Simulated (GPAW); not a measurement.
## Optical spectrum of C, level by level

Settings are changed, step by step, from a base run on C.

Calculated with GPAW 26.7.0; DFT, PBE, plane-wave PAW (GPAW data sets), scalar-relativistic, RPA, optical limit.

This is a report of a sequence of runs, with most program output left out.

### Step 1. Set-up

Symmetry: Fd-3m, No. 227, cubic system. Conventional cell: a = 3.567 Å, b = 3.567 Å, c = 3.567 Å, α = 90.00°, β = 90.00°, γ = 90.00°. Nearest to C lie 4 C at 1.54 Å.

Structure file:

```cif
data_structure
_symmetry_space_group_name_H-M 'P 1'
_symmetry_Int_Tables_number 1
_cell_length_a 2.5221
_cell_length_b 2.5221
_cell_length_c 2.5221
_cell_angle_alpha 60.000
_cell_angle_beta 60.000
_cell_angle_gamma 60.000
_cell_volume 11.34
loop_
_atom_site_label
_atom_site_type_symbol
_atom_site_fract_x
_atom_site_fract_y
_atom_site_fract_z
_atom_site_occupancy
C1 C 0.75000 0.75000 0.75000 1
C2 C 0.50000 0.50000 0.50000 1
```

### Step 2. Bands for the response

The response needs many more empty bands than the density does.

This step: DFT, PBE, plane-wave PAW (GPAW data sets), scalar-relativistic, bands at fixed density (GPAW 26.7.0).

Input file nscf.py:

```python
from ase.dft.bandgap import bandgap
from gpaw import GPAW, FermiDirac

calc = GPAW('gs.gpw').fixed_density(kpts={'size': (20, 20, 20), 'gamma': True}, nbands=20, convergence={'bands': 14},
                                    occupations=FermiDirac(0.001), txt='nscf.txt')
print('gap (eV)', bandgap(calc, output=None)[0])
print('direct gap (eV)', bandgap(calc, direct=True, output=None)[0])
print('top band over the Fermi level (eV)', min(calc.get_eigenvalues(kpt=k)[13] for k in range(len(calc.get_ibz_k_points()))) - calc.get_fermi_level())
calc.write('full.gpw', mode='all')
```

Started as:

```
OMP_NUM_THREADS=1 python nscf.py
```

Run time: 27 s. Hardware: 1 thread of Arm Neoverse V1, shared host; peak memory 0.17 GiB.

Read-outs, printed or worked out from the files:

| Quantity | Value |
| --- | --- |
| gap on the k-mesh | 4.138 eV |
| direct gap on the mesh | 5.599 eV |

### Step 3. Dielectric function, RPA

Local fields let the induced charge screen the field inside the cell, which as a rule lowers ε, most along directions where the density is uneven.

This step: DFT, PBE, plane-wave PAW (GPAW data sets), scalar-relativistic, RPA, optical limit (GPAW 26.7.0).

Input file df.py:

```python
from gpaw.response.df import DielectricFunction

df = DielectricFunction('full.gpw', frequencies={'type': 'nonlinear', 'domega0': 0.03, 'omega2': 8},
                        ecut=70,
                        eta=0.12,
                        nbands=14,
                        txt='df.txt')
for direction in ['x']:
    df.get_dielectric_function(xc='RPA', direction=direction, filename=f'df_{direction}.csv')
```

Started as:

```
OMP_NUM_THREADS=1 python df.py
```

Wall time 4.9 s (1 thread); peak memory 0.17 GiB.

Numbers from this step:

* electronic dielectric constant ε∞, mean over x, y and z (by symmetry where fewer were run): 5.779
* main peak of Im epsilon, first axis: 11.54 eV

Values under the direct gap are tails of Lorentzian lines. The Im ε, E ∥ x by photon energy; read off at these points:

photon energy (eV), Im ε, E ∥ x and a bar:
```
     0.00        0.0 
     0.50        0.0 
     1.00        0.0 
     1.50        0.0 
     2.00        0.0 
     2.50        0.0 
     3.00        0.0 
     3.50        0.1 
     4.00        0.1 
     4.50        0.1 
     5.00        0.2 
     5.50        0.4 #
     6.00        1.7 ##
     6.50        2.8 ####
     7.00        2.7 ###
     7.50        3.0 ####
     8.00        3.9 #####
     8.50        4.2 #####
     9.00        5.1 ######
     9.50        5.7 #######
    10.00        7.6 ##########
    10.50        9.1 ############
    11.00       20.7 ##########################
    11.50       23.5 ##############################
    12.00        9.5 ############
    12.50        7.8 ##########
    12.92       10.9 ##############
    13.00       10.3 #############
    13.50        5.6 #######
```

### Step 4. ALDA kernel with scissors of 2 eV

ALDA on top of RPA lets exchange and correlation respond too.

This step: DFT, PBE, plane-wave PAW (GPAW data sets), scalar-relativistic, linear-response TDDFT with the ALDA kernel, optical limit (GPAW 26.7.0).

df.py: that of step 3 with these lines changed.

```diff
@@ -6,4 +6,5 @@
                         nbands=14,
+                        eshift=2,
                         txt='df.txt')
 for direction in ['x']:
-    df.get_dielectric_function(xc='RPA', direction=direction, filename=f'df_{direction}.csv')
+    df.get_dielectric_function(xc='ALDA', direction=direction, filename=f'df_{direction}.csv')
```

Started as:

```
OMP_NUM_THREADS=1 python df.py
```

It took 5.1 s on 1 thread; peak memory 0.2 GiB.

Numbers from this step:

| Quantity | Value |
| --- | --- |
| electronic dielectric constant ε∞, mean over x, y and z (by symmetry where fewer were run) | 5.100 |
| main peak of Im epsilon, first axis | 13.52 eV |

The Im ε has structure finer than the step of the table below, so its rows give means over 0.5 eV, whole bins alone (the curve runs from 0 to 14.0 eV). Peaks (eV: height): base run 11.56: 24.2, 12.92: 10.9; ALDA kernel with scissors of 2 eV 13.51: 24.1.

The runs together. Im ε against photon energy; means over each step:

```tsv
photon energy (eV)	base run	ALDA kernel with scissors of 2 eV
0.5	0.00520	0.00298
1.0	0.0106	0.00603
1.5	0.0164	0.00922
2.0	0.0230	0.0126
2.5	0.0306	0.0164
3.0	0.0400	0.0206
3.5	0.0523	0.0254
4.0	0.0696	0.0312
4.5	0.0975	0.0382
5.0	0.158	0.0471
5.5	0.490	0.0590
6.0	1.62	0.0762
6.5	2.52	0.104
7.0	2.78	0.166
7.5	3.33	0.509
8.0	3.80	1.66
8.5	4.31	2.59
9.0	5.07	2.85
9.5	5.80	3.41
10.0	7.66	3.89
10.5	9.91	4.41
11.0	18.8	5.20
11.5	20.5	5.93
12.0	9.99	7.83
12.5	8.13	10.1
13.0	9.69	19.2
13.5	5.85	20.5
```

ε∞ goes from 5.78 to 5.10, at about the same cost with the bands' step included (this step alone took 5.1 s, against 4.9 s). Kernel and scissors change together here, so their effects are mixed.

### Step 5. Results

```
electronic dielectric constant ε∞, mean over x, y and z (by symmetry where fewer were run) (RPA) : 5.78
main peak of Im epsilon, first axis                                                              : 11.5 eV
```

What this shows: ε∞ moves in “ALDA kernel with scissors of 2 eV” (-12 %). On the mesh the gap is 4.14 eV and the least direct gap 5.60 eV, so on this mesh the band edges lie at different points. In the base spectrum excitons and phonon-assisted transitions are missing; PBE gaps are as a rule too small, which pulls the onset down and ε∞ up. The sum runs over mesh points, so small or evenly spaced maxima can still be ripples of the mesh.

[Machine, clock and banner lines and Python warnings are left out of the logs.]

[Logs are printed without paths, hosts, clocks, repeated set-up lines and the standing remarks that a program may print on its own settings, such as how far it seeks lower states.]

[Hosts, paths, dates, database ids (printed as entryN), source tags and the programs' standing remarks are cut or masked in the printed files.]
